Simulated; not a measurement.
**SiO2 (P3_121): Cu_Si, q = −2**

How does the lattice of SiO2 (P3_121) respond to Cu_Si at charge −2, and which states lie at the filling edge? The model is a cell of 72 host atoms with 1 Si taken out and 1 Cu put in.

Calculated with an electronic-structure code; plane-wave PAW DFT, r2SCAN; relaxation and single points of a defect supercell at fixed charge in a uniform background.

## (1) The structure

The cell holds 72 atoms: 23 Si, 48 O and 1 Cu. Cell: a = 9.842 Å, b = 9.842 Å, c = 10.833 Å, α = 90.0°, β = 90.0°, γ = 120.0°. It derives from SiO2 (space group P3_121). Nearest the centre at fractional (0.266, 0.266, 0.500): Cu10 at 0.00 Å, O9 at 1.61 Å, O14 at 1.61 Å, O16 at 1.62 Å, O4 at 1.62 Å, Si30 at 3.06 Å, Si38 at 3.06 Å, Si12 at 3.06 Å. The cell carries charge −2.

Screening for the image-charge correction: ε∞ = (2.49, 2.49, 2.52), ε0 = (4.64, 4.64, 4.86), computed on the host (DFPT, PBEsol, on the r2SCAN cell), and a cell off the functional's own equilibrium shifts the ionic part.

The cell's shortest repeat is 9.8 Å.

The run is spin-polarised, with the moment locked to 1 μB.

## (2) Geometry, r2SCAN

Random displacements of about 0.05 Å break the site symmetry at the start, so that the relaxation can reach a distorted minimum if there is one. Forces are taken at one point at (¼, ¼, ¼). The cell holds 2 electrons more than the neutral one, with a uniform background that keeps it neutral on the whole. The electron count is odd, so at least one spin is unpaired; this run locks the moment at 1 μB.

qm2_M1.relax/input.yaml

```yaml
crystal:
  lattice:
    - [9.84220413, 0.0, 0.0]
    - [-4.92110207, 8.52359881, 0.0]
    - [0.0, 0.0, 10.83306953]
  atoms:
    - { symbol: Si, position: [0.26551436, 0.26551436, 0.0] }
    - { symbol: Si, position: [0.0, 0.23448564, 0.33333333] }
    - { symbol: Si, position: [0.23448564, 0.0, 0.16666667] }
    - { symbol: O, position: [0.13451903, 0.2066065, 0.39229212] }
    - { symbol: O, position: [0.2933935, 0.42791253, 0.05895878] }
    - { symbol: O, position: [0.07208747, 0.36548097, 0.22562545] }
    - { symbol: O, position: [0.2066065, 0.13451903, 0.10770788] }
    - { symbol: O, position: [0.36548097, 0.07208747, 0.27437455] }
    - { symbol: O, position: [0.42791253, 0.2933935, 0.44104122] }
    - { symbol: Cu, position: [0.26551436, 0.26551436, 0.5], spin: 1.0 }
    - { symbol: Si, position: [0.0, 0.23448564, 0.83333333] }
    - { symbol: Si, position: [0.23448564, 0.0, 0.66666667] }
    - { symbol: O, position: [0.13451903, 0.2066065, 0.89229212] }
    - { symbol: O, position: [0.2933935, 0.42791253, 0.55895878] }
    - { symbol: O, position: [0.07208747, 0.36548097, 0.72562545] }
    - { symbol: O, position: [0.2066065, 0.13451903, 0.60770788] }
    - { symbol: O, position: [0.36548097, 0.07208747, 0.77437455] }
    - { symbol: O, position: [0.42791253, 0.2933935, 0.94104122] }
    - { symbol: Si, position: [0.26551436, 0.76551436, 0.0] }
    - { symbol: Si, position: [0.0, 0.73448564, 0.33333333] }
    - { symbol: Si, position: [0.23448564, 0.5, 0.16666667] }
    - { symbol: O, position: [0.13451903, 0.7066065, 0.39229212] }
    - { symbol: O, position: [0.2933935, 0.92791253, 0.05895878] }
    - { symbol: O, position: [0.07208747, 0.86548097, 0.22562545] }
    - { symbol: O, position: [0.2066065, 0.63451903, 0.10770788] }
    - { symbol: O, position: [0.36548097, 0.57208747, 0.27437455] }
    - { symbol: O, position: [0.42791253, 0.7933935, 0.44104122] }
    - { symbol: Si, position: [0.26551436, 0.76551436, 0.5] }
    - { symbol: Si, position: [0.0, 0.73448564, 0.83333333] }
    - { symbol: Si, position: [0.23448564, 0.5, 0.66666667] }
    - { symbol: O, position: [0.13451903, 0.7066065, 0.89229212] }
    - { symbol: O, position: [0.2933935, 0.92791253, 0.55895878] }
    - { symbol: O, position: [0.07208747, 0.86548097, 0.72562545] }
    - { symbol: O, position: [0.2066065, 0.63451903, 0.60770788] }
    - { symbol: O, position: [0.36548097, 0.57208747, 0.77437455] }
    - { symbol: O, position: [0.42791253, 0.7933935, 0.94104122] }
    - { symbol: Si, position: [0.76551436, 0.26551436, 0.0] }
    - { symbol: Si, position: [0.5, 0.23448564, 0.33333333] }
    - { symbol: Si, position: [0.73448564, 0.0, 0.16666667] }
    - { symbol: O, position: [0.63451903, 0.2066065, 0.39229212] }
    - { symbol: O, position: [0.7933935, 0.42791253, 0.05895878] }
    - { symbol: O, position: [0.57208747, 0.36548097, 0.22562545] }
    - { symbol: O, position: [0.7066065, 0.13451903, 0.10770788] }
    - { symbol: O, position: [0.86548097, 0.07208747, 0.27437455] }
    - { symbol: O, position: [0.92791253, 0.2933935, 0.44104122] }
    - { symbol: Si, position: [0.76551436, 0.26551436, 0.5] }
    - { symbol: Si, position: [0.5, 0.23448564, 0.83333333] }
    - { symbol: Si, position: [0.73448564, 0.0, 0.66666667] }
    - { symbol: O, position: [0.63451903, 0.2066065, 0.89229212] }
    - { symbol: O, position: [0.7933935, 0.42791253, 0.55895878] }
    - { symbol: O, position: [0.57208747, 0.36548097, 0.72562545] }
    - { symbol: O, position: [0.7066065, 0.13451903, 0.60770788] }
    - { symbol: O, position: [0.86548097, 0.07208747, 0.77437455] }
    - { symbol: O, position: [0.92791253, 0.2933935, 0.94104122] }
    - { symbol: Si, position: [0.76551436, 0.76551436, 0.0] }
    - { symbol: Si, position: [0.5, 0.73448564, 0.33333333] }
    - { symbol: Si, position: [0.73448564, 0.5, 0.16666667] }
    - { symbol: O, position: [0.63451903, 0.7066065, 0.39229212] }
    - { symbol: O, position: [0.7933935, 0.92791253, 0.05895878] }
    - { symbol: O, position: [0.57208747, 0.86548097, 0.22562545] }
    - { symbol: O, position: [0.7066065, 0.63451903, 0.10770788] }
    - { symbol: O, position: [0.86548097, 0.57208747, 0.27437455] }
    - { symbol: O, position: [0.92791253, 0.7933935, 0.44104122] }
    - { symbol: Si, position: [0.76551436, 0.76551436, 0.5] }
    - { symbol: Si, position: [0.5, 0.73448564, 0.83333333] }
    - { symbol: Si, position: [0.73448564, 0.5, 0.66666667] }
    - { symbol: O, position: [0.63451903, 0.7066065, 0.89229212] }
    - { symbol: O, position: [0.7933935, 0.92791253, 0.55895878] }
    - { symbol: O, position: [0.57208747, 0.86548097, 0.72562545] }
    - { symbol: O, position: [0.7066065, 0.63451903, 0.60770788] }
    - { symbol: O, position: [0.86548097, 0.57208747, 0.77437455] }
    - { symbol: O, position: [0.92791253, 0.7933935, 0.94104122] }
  host:
    repeats: [2, 2, 2]
    atoms:
      - { symbol: Si, position: [0.53102872, 0.53102872, 0.0] }
      - { symbol: Si, position: [0.0, 0.46897128, 0.66666667] }
      # ... 7 more atoms of the perfect host
total_charge: -2
basis:
  ecutwfc: 500
  xc_grid: 2
hamiltonian:
  xc: r2scan
  pseudopotentials: { kind: paw, paw: { folder: soft_1 } }
kpoints:
  mp_grid: { grid: [1, 1, 1], shift: [0.25, 0.25, 0.25] }
magnetization:
  spin_polarized: true
  initial_magnetization: 1
  spin_locking: { lock_magnetization: hard }
scf:
  occupations: { method: fixed }
  max_iter: 60
output:
  forces: true
  charged_corrections:
    epsilon: [2.49, 2.49, 2.52]
    static_epsilon: [4.64, 4.64, 4.86]
    defect_position: [0.265514, 0.265514, 0.5]
relax:
  f_tol: 0.02
  max_steps: 80
  random_displacement: { amplitude: 0.05, seed: 3180 }
checkpoint:
  write: "../qm2_M1.relax.run"
  compress: false
  write_wavefunctions: true
  write_every: 100000
```

Launch:

```
$ dft run input.yaml --threads 4 --pin off --max-ram 15073MiB --backend cpu --events-out ev --progress --plain --runs-dir out
```

Numbers of over 12 decimals in the logs are rounded to 6 here.

The log of the run:

```text
[... repeated set-up lines and file paths are left out, and long positions are rounded to six places ...]
Warning: This run holds its total moment fixed (magnetization.spin_locking.lock_magnetization: hard) and mixes its density by anderson or broyden (scf.mixing.algorithm, typed or taken by auto). [...]
Engine: dft, aarch64-unknown-linux-gnu
Pseudopotentials: kind: paw
Pseudopotential: Si, paw, valence charge 4, recommended cutoff 500 eV (meta_gga), soft_1/Si.paw
Pseudopotential: O, paw, valence charge 6, recommended cutoff 500 eV (meta_gga), soft_1/O.paw
Pseudopotential: Cu, paw, valence charge 19, recommended cutoff 500 eV (meta_gga), soft_1/Cu.paw
Functional definition: r2SCAN
  parameter k0 = 0.174
  parameter k1 = 0.065
  parameter a1 = 4.9479
  exchange = r2scan_x(k0 = k0, k1 = k1, a1 = a1)
  correlation = r2scan_c
Crystal: 72 atoms, lattice volume = 908.797 Å³
Basis set: ecut = 500 eV, 23025 PW (Γ), exchange–correlation on 144×144×160 points (8 copies of the dense FFT grid, shifted against one another)
Bands: 273, of which v1, the nominal top of the filled ones, is band 201 counted from 1 (200 counted from 0)
Symmetry: 1 space group operations
k-points: 1
Non-local potential: Si, projectors of the file, l = 0: 2, l = 1: 2, l = 2: 1
Non-local potential: O, projectors of the file, l = 0: 2, l = 1: 2, l = 2: 1
Non-local potential: Cu, projectors of the file, l = 0: 3, l = 1: 2, l = 2: 3, l = 3: 1
PAW form: soft (Blöchl's): semilocal exchange-correlation on the pseudo side does not see the compensation charge
PAW frozen core: Si, regenerated for the run's functional (the file was generated under x = pbe(κ = 0.804, μ = 0.219515), c = pbe(β = 0.066725))
PAW frozen core: O, regenerated for the run's functional (the file was generated under x = pbe(κ = 0.804, μ = 0.219515), c = pbe(β = 0.066725))
PAW frozen core: Cu, regenerated for the run's functional (the file was generated under x = pbe(κ = 0.804, μ = 0.219515), c = pbe(β = 0.066725))
PAW one-centre angular grid: Si, 302 points (default); XC on 160 Gauss nodes
PAW one-centre angular grid: O, 302 points (default); XC on 160 Gauss nodes
PAW one-centre angular grid: Cu, 590 points (default); XC on 160 Gauss nodes
Initial density: superposition of atomic densities (chi_scale 0.1, normalization cell, long waves kept (reshape's long-wave potential 0.46 eV rms))
Starting moments: Σ|m| = 1 μB on 1 of 72 sites
Initial wavefunctions: pseudopotential atomic-orbital guess
Functional: x = r2scan, c = r2scan; τ floored in thin density (d = 2e-4 eV/Å³)
SCF iter   1: F=—  HF=-48716.525615 eV  |F-HF|=—  |Δ(HF+E_count)|=         —  Δρ=6.77e-2 (↑6.17e-2 ↓6.77e-2)  dr2=1.50e2  dr2_τ=3.82e0  dr2_m=1.24e0  M=1.000 μB ∫|m|=1.017 μB  β_m=1.20  ethr=3.10e-3  ⟨swp⟩=5.0  Hψ=1952  notcnv=0  defer=138
preconditioner: auto → Resta (q_TF=auto, 2.381 Å⁻¹)  ε∞=2.7  [insulator: Δε(μ)=0.107 eV  Ē_g=19.002 eV  n_scr=212 (ndim 8)  ℏωp=24.4 eV  f_vac=0.007  ε∞_Penn≈2.7]
spin=Collinear: Resta preconditioning applied to the charge; magnetization (m = ρ↑ − ρ↓) channel mixes plain (no charge-response kernel on spin).
SCF iter   2: F=—  HF=-48687.937087 eV  |F-HF|=—  |Δ(HF+E_count)|=    2.86e1  Δρ=3.27e-2 (↑3.20e-2 ↓3.27e-2)  dr2=3.92e1  dr2_τ=3.64e-1  dr2_m=6.18e-1  M=1.000 μB ∫|m|=1.136 μB  β_m=1.20  ethr=3.10e-3  ⟨swp⟩=4.5  Hψ=993  notcnv=0  defer=139  κ⁻¹=1.0e0(r=1)
SCF iter   3: F=—  HF=-48684.698657 eV  |F-HF|=—  |Δ(HF+E_count)|=    3.24e0  Δρ=1.86e-2 (↑1.86e-2 ↓1.75e-2)  dr2=6.69e0  dr2_τ=1.06e-1  dr2_m=3.85e-1  M=1.000 μB ∫|m|=1.106 μB  β_m=1.20  ethr=3.10e-3  ⟨swp⟩=3.0  Hψ=978  notcnv=0  defer=139  κ⁻¹=1.4e-1(r=2)
SCF iter   4: F=—  HF=-48685.841431 eV  |F-HF|=—  |Δ(HF+E_count)|=    1.14e0  Δρ=1.22e-2 (↑1.17e-2 ↓1.22e-2)  dr2=2.61e0  dr2_τ=4.90e-2  dr2_m=1.75e-2  M=1.000 μB ∫|m|=1.096 μB  β_m=1.20  ethr=1.67e-3  ⟨swp⟩=2.5  Hψ=969  notcnv=0  defer=140  κ⁻¹=1.6e-2(r=3)
SCF iter   5: F=—  HF=-48686.228392 eV  |F-HF|=—  |Δ(HF+E_count)|=   3.87e-1  Δρ=4.67e-3 (↑3.92e-3 ↓4.67e-3)  dr2=3.82e-1  dr2_τ=6.53e-3  dr2_m=5.00e-3  M=1.000 μB ∫|m|=1.102 μB  β_m=1.20  ethr=6.50e-4  ⟨swp⟩=3.0  Hψ=596  notcnv=0  defer=141  κ⁻¹=4.8e-3(r=4)
SCF iter   6: F=—  HF=-48686.309226 eV  |F-HF|=—  |Δ(HF+E_count)|=   8.08e-2  Δρ=1.92e-3 (↑1.46e-3 ↓1.92e-3)  dr2=7.97e-2  dr2_τ=8.30e-4  dr2_m=1.09e-3  M=1.000 μB ∫|m|=1.101 μB  β_m=1.20  ethr=9.53e-5  ⟨swp⟩=3.0  Hψ=968  notcnv=0  defer=141  κ⁻¹=3.2e-4(r=5)
SCF iter   7: F=—  HF=-48686.305428 eV  |F-HF|=—  |Δ(HF+E_count)|=   3.80e-3  Δρ=6.73e-4 (↑6.73e-4 ↓6.29e-4)  dr2=1.18e-2  dr2_τ=2.14e-4  dr2_m=8.02e-5  M=1.000 μB ∫|m|=1.100 μB  β_m=1.20  ethr=1.99e-5  ⟨swp⟩=2.5  Hψ=816  notcnv=0  defer=141  κ⁻¹=6.1e-5(r=6)
SCF iter   8: F=—  HF=-48686.308333 eV  |F-HF|=—  |Δ(HF+E_count)|=   2.91e-3  Δρ=4.36e-4 (↑3.77e-4 ↓4.36e-4)  dr2=3.47e-3  dr2_τ=3.43e-5  dr2_m=1.79e-5  M=1.000 μB ∫|m|=1.099 μB  β_m=1.20  ethr=2.94e-6  ⟨swp⟩=2.5  Hψ=817  notcnv=0  defer=141  κ⁻¹=1.8e-5(r=7)
SCF iter   9: F=—  HF=-48686.311173 eV  |F-HF|=—  |Δ(HF+E_count)|=   2.84e-3  Δρ=2.81e-4 (↑2.18e-4 ↓2.81e-4)  dr2=1.29e-3  dr2_τ=1.34e-5  dr2_m=1.47e-5  M=1.000 μB ∫|m|=1.099 μB  β_m=1.20  ethr=8.65e-7  ⟨swp⟩=2.0  Hψ=437  notcnv=0  defer=141  κ⁻¹=3.9e-6(r=8)
[...]
relax step  10: F+E_penalty+E_count = -48695.71470513 eV  Δ(F+E_penalty+E_count) = -4.253e-4 eV  max|allowed force component| = 8.487e-3 eV/Å  Δτ_max = 0.0093 Å  (8 SCF iters, accepted)
NSCF: frozen V_eff on 1 k-points
the band table was solved once a step of the walk had ended and its energy, with any forces and stress, was formed, with the checks that follow a solve (2979 applications of the Hamiltonian). They found nothing against the state; [...]
iter 1 solved again at ethr=1.42e-11 eV; its pass at ethr=3.10e-3 eV (dr2=5.68e-8 eV) is discarded
SCF iter   1: F=—  HF=-48695.714705 eV  |F-HF|=—  |Δ(HF+E_count)|=         —  Δρ=1.85e-6 (↑1.82e-6 ↓1.85e-6)  dr2=5.67e-8  dr2_τ=1.17e-9  dr2_m=2.62e-10  M=1.000 μB ∫|m|=1.081 μB  β_m=1.20  ethr=1.42e-11  ⟨swp⟩=1.0  Hψ=1516  notcnv=0
SCF iter   2: F=-48695.714705 eV  HF=-48695.714705 eV  |F-HF|=4.09e-8  |Δ(HF+E_count)|=   3.12e-8  Δρ=1.36e-6 (↑1.34e-6 ↓1.36e-6)  dr2=3.41e-8  dr2_τ=6.06e-10  dr2_m=3.39e-11  M=1.000 μB ∫|m|=1.081 μB  ethr=1.42e-11  ⟨swp⟩=3.0  Hψ=1355  notcnv=0
SCF 11 converged in 2 iterations: F = -48695.714705 eV  dr2 = 3.41e-8
NSCF: frozen V_eff on 1 k-points
the band table was solved once a step of the walk had ended and its energy, with any forces and stress, was formed, with the checks that follow a solve (1901 applications of the Hamiltonian). They found nothing against the state; [...]
SCF converged after 2 iterations
Stability not checked: this state was not tested for a lower state beside it, because the mixer in use, unlike msr1, does not test its closes by its own steps (another_mixer; see scf.mixing.algorithm and scf.lower_state_search)
Magnetization: 1.0000 μB (201.0000 up, 200.0000 down)
Absolute magnetization: 1.0736 μB (∫|ρ↑−ρ↓|, with the PAW one-centre terms)
Spin contamination: 0.0015 ħ² per cell (⟨S²⟩ above its minimum at these occupations)
Per-site moments (μB) at R_I (Å): [(1.9241981691265748e-7, 0.663921), (0.000641649, 0.643807), (-6.416815329345031e-6, 0.661469), [... 69 left out ...]
Free energy (F): -48695.714705 eV
Harris-Foulkes:  -48695.714705 eV  (|F-HF|=4.09e-8)
Internal energy: -48695.714705 eV  (E = F + TS)
E sigma→0 (E₀):  -48695.714705 eV
Fermi energy:    5.333404 (↑ 4.764310, ↓ 5.333404) eV
--- Per-component energies (eV) ---
  E_band       = -2464.297453
  E_kinetic    = 9629.612072
  E_local      = -30724.963732  (includes V_loc(G=0)·N_el)
  E_nonlocal   = 3871.817291
  E_hartree    = 11844.452622
  E_xc         = -4747.096183
  E_vxc        = -6284.333527  (∫ρ·V_xc dr)
  E_paw        = -21710.396745  (= ΣΔE_a)
  E_vpaw       = -3038.592076  (= ΣTr[D̂ρ^β])
  E_aug_tail   = 0.013977  (compensation charges beyond the density's cutoff)
  E_vtau       = 393.243330  (kinetic-family band-sum trace: ∫τ·v_τ [+ j·A + Jᵃ·Aᵃ] dr)
  E_ewald      = -16855.561763
  E_core_change = -3.592242  (= ΣΔE_core)
  E_smearing   = -0.000000  (= −TS)
  E_closure    = 0.000000  (closes the sum)
  E_deformation_potential = -23.726622  (in the stress; not in F)
  Σ components = -48695.714705   (vs F -48695.714705, Δ=0.00e0)
--- Forces (eV/Å), atoms counted from 1 ---
  atom   1  Si    -0.00230827    -0.00321280    -0.00076551
  atom   2  Si     0.00570574     0.00306164    -0.00399786
  [... 1 atom left out ...]
  atom   4  O     -0.00646189    -0.00245394    -0.00785643
  [... 4 atoms left out ...]
  atom   9  O      0.00038281    -0.00301064    -0.00379224
  atom  10  Cu     0.00489495     0.00854077     0.00035201
  [... 1 atom left out ...]
  atom  12  Si     0.00090112     0.00466969     0.00360241
  [... 1 atom left out ...]
  atom  14  O     -0.00201927    -0.00053946     0.00370276
  [... 1 atom left out ...]
  atom  16  O      0.00071051    -0.00537105     0.00664657
  [... 13 atoms left out ...]
  atom  30  Si     0.00372820     0.00320381    -0.00281115
  [... 1 atom left out ...]
  atom  32  O     -0.00219424    -0.00043066     0.00100487
  [... 5 atoms left out ...]
  atom  38  Si     0.00036144     0.00430959     0.00210537
  [... 34 atoms left out ...]
  max |Σ_I F_I| component: 9.74e-4 eV/Å
--- Charged-cell corrections in eV (Makov–Payne, q = -2.000 e, ε = [4.640, 4.640, 4.860]) ---
  F (periodic)     = -48695.714705  (uncorrected; the corrections below are reported, never added to it)
  E_corr1          = +1.791898  (monopole, q²α_M/2ε̄L, of the cell on which ε is isotropic)
  F Makov-Payne    = -48693.922807  (F + E_corr1; no measured alignment; for a localised charge, not one spread in a band: unchecked)
  no potential alignment in this run, which stands beside a crystal: run the host's input off dft write-host-input, and read the two finished runs by dft place-levels (neither reads a slab, a wire or a sheet, whose cell leaves a vacuum)
--- Band table (eV) ---
  k-point 0 ↑: bands = ["-111.1127", "-67.8480", "-66.9134", "-65.9651", [... 265 left out ...] "14.9658", "15.0339", "15.0613", "15.1095"]
  k-point 0 ↓: bands = ["-109.7468", "-65.6855", "-65.6645", "-65.4756", [... 265 left out ...] "14.9734", "15.0414", "15.0685", "15.1149"]
--- Relaxed structure (10 steps of the walk, 10 accepted, 0 SCFs on fresh bases) ---
  F+E_penalty+E_count = -48695.71470513 eV   max|allowed force component| = 8.487e-3 eV/Å
  atoms:
    - { symbol: Si, position: [0.268847, 0.269115, 0.000300] }
    - { symbol: Si, position: [0.016678, 0.228282, 0.327796] }
    [... 1 atom left out ...]
    - { symbol: O, position: [0.162160, 0.209493, 0.354976] }
    [... 4 atoms left out ...]
    - { symbol: O, position: [0.467677, 0.273951, 0.462455] }
    - { symbol: Cu, position: [0.296140, 0.296441, 0.500307] }
    [... 1 atom left out ...]
    - { symbol: Si, position: [0.228069, 0.017012, 0.672821] }
    [... 1 atom left out ...]
    - { symbol: O, position: [0.273519, 0.467911, 0.538125] }
    [... 1 atom left out ...]
    - { symbol: O, position: [0.209265, 0.162485, 0.645662] }
    [... 13 atoms left out ...]
    - { symbol: Si, position: [0.225965, 0.514458, 0.661659] }
    [... 1 atom left out ...]
    - { symbol: O, position: [0.276769, 0.943462, 0.556009] }
    [... 5 atoms left out ...]
    - { symbol: Si, position: [0.514129, 0.226273, 0.338933] }
    [... 34 atoms left out ...]
```

The job ended after 7.3 min (4 threads of Arm Neoverse V2, shared host; peak memory 3.7 GiB; 29 min of CPU time).

Relaxation path:

```
step  energy less that of the first step (eV)  largest force component (eV/Å)
   1                                   0.0000                          9.6355
   2                                  -5.4084                          5.1996
   3                                  -8.5788                          1.2444
   4                                  -9.1539                          0.4815
   5                                  -9.3193                          0.3156
   6                                  -9.3713                          0.1378
   7                                  -9.3894                          0.1133
   8                                  -9.4004                          0.0544
   9                                  -9.4016                          0.0387
  10                                  -9.4020                          0.0085
```

The atoms that moved most (Å, from the sites as typed, ahead of the random displacement, the mean shift of all atoms taken out):

```
atom      dx      dy      dz  length
 O14  -0.387   0.346  -0.229   0.567
  O9   0.493  -0.161   0.229   0.566
 O16  -0.106   0.243   0.408   0.487
  O4   0.264   0.030  -0.408   0.486
 O34  -0.186   0.259   0.230   0.393
 O40   0.317  -0.032  -0.230   0.393
Cu10   0.155   0.269   0.000   0.310
 O45   0.236  -0.135   0.035   0.274
```

The largest force component ends at 0.0085 eV/Å, within the tolerance of 0.02 eV/Å. The energy fell by 9.40 eV, counted from the randomly displaced start.

Neighbours of Cu10 at the end:

```
atom  distance (Å)
  O9         1.855
 O14         1.855
  O4         1.955
 O16         1.955
Si38         3.101
Si30         3.101
Si12         3.108
 Si2         3.108
```

(Part 1 of 2 ends here.)

[Logs are printed without paths, hosts, clocks, repeated set-up lines and the standing remarks that a program may print on its own settings, such as how far it seeks lower states.]

[Hosts, paths, dates, database ids (printed as entryN), source tags and the programs' standing remarks are cut or masked in the printed files.]

[A defect's name tells the site on which it was built; relaxed atoms can leave that site.]

[For some hosts the program warned that the k-mesh of the response run may be too coarse for force constants and the static dielectric constant; such warnings are not shown here.]
